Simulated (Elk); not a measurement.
**NaScSe2 (R-3m): refractive index against wavelength**

The refractive index of NaScSe2 (R-3m) along x below the direct gap (1.94 eV on the mesh) is read from one computed spectrum, n = √(Re ε). x, y and z are the Cartesian axes of the input cell.

Symmetry: R-3m, No. 166, trigonal system. Conventional cell: a = 3.919 Å, b = 3.919 Å, c = 20.708 Å, α = 90.00°, β = 90.00°, γ = 120.00°. Se on site c has 3 Sc at 2.72 Å and 3 Na at 2.98 Å as nearest neighbours. Sc on site b is surrounded by 6 Se at 2.72 Å. Na on site a is surrounded by 6 Se at 2.98 Å.

Method: Elk 11.2.3 (patched build), PBE, independent particles, k-mesh 9×9×9, Lorentzian half width 0.15 eV.

Launch of the response step: `OMP_NUM_THREADS=4 elk`. The run took 71 s, its band step included, on 4 threads of Arm Neoverse V1, on a shared host.

| wavelength (nm) | photon energy E (eV) | n |
| --- | --- | --- |
| 3000 | 0.413 | 2.9576 |
| 2000 | 0.620 | 2.9825 |
| 1550 | 0.800 | ? |
| 1310 | 0.946 | 3.0481 |
| 1064 | 1.165 | 3.1163 |

In the single-oscillator model n² − 1 = E₀E_d/(E₀² − E²), so 1/(n² − 1) = E₀/E_d − E²/(E₀E_d) is linear in E².

Working, on the rows shown:

| x = E² (eV²) | y = 1/(n² − 1) |
| --- | --- |
| 0.170801 | 0.129076 |
| 0.384302 | 0.126658 |
| 0.895757 | 0.120614 |
| 1.35784 | 0.114793 |

Means: x̄ = 0.70218, ȳ = 0.12279. Σ(x − x̄)(y − ȳ) = -0.01023, Σ(x − x̄)² = 0.8508. Slope = -0.01023 / 0.8508 = -0.01203; intercept = ȳ − slope · x̄ = 0.13123. Turned back into n, the line misses the rows shown by at most 0.0018.

Question: Predict the last column of the withheld row from the fit.

Answer: At x = 0.63984 the line gives y = 0.12353, that is 3.0158. The run gave 3.0142, so the interpolation is off by 0.0016, 1.0 % of the range in the table.

Refitted with all rows, the slope is -0.01204 and the intercept 0.13127. These give E₀ = √(intercept/−slope) = 3.30 eV and E_d = E₀/intercept = 25.2 eV; E₀ is 1.7 times the direct gap. The electronic limit at long wavelengths, without lattice vibrations, is n = √(1 + 1/intercept) = 2.936. Excitons are left out and so are local fields; PBE gaps are as a rule too small. The values come from a sum over the points of one k-mesh and carry its error, which grows as the direct gap shrinks. Spin-orbit coupling is left out.
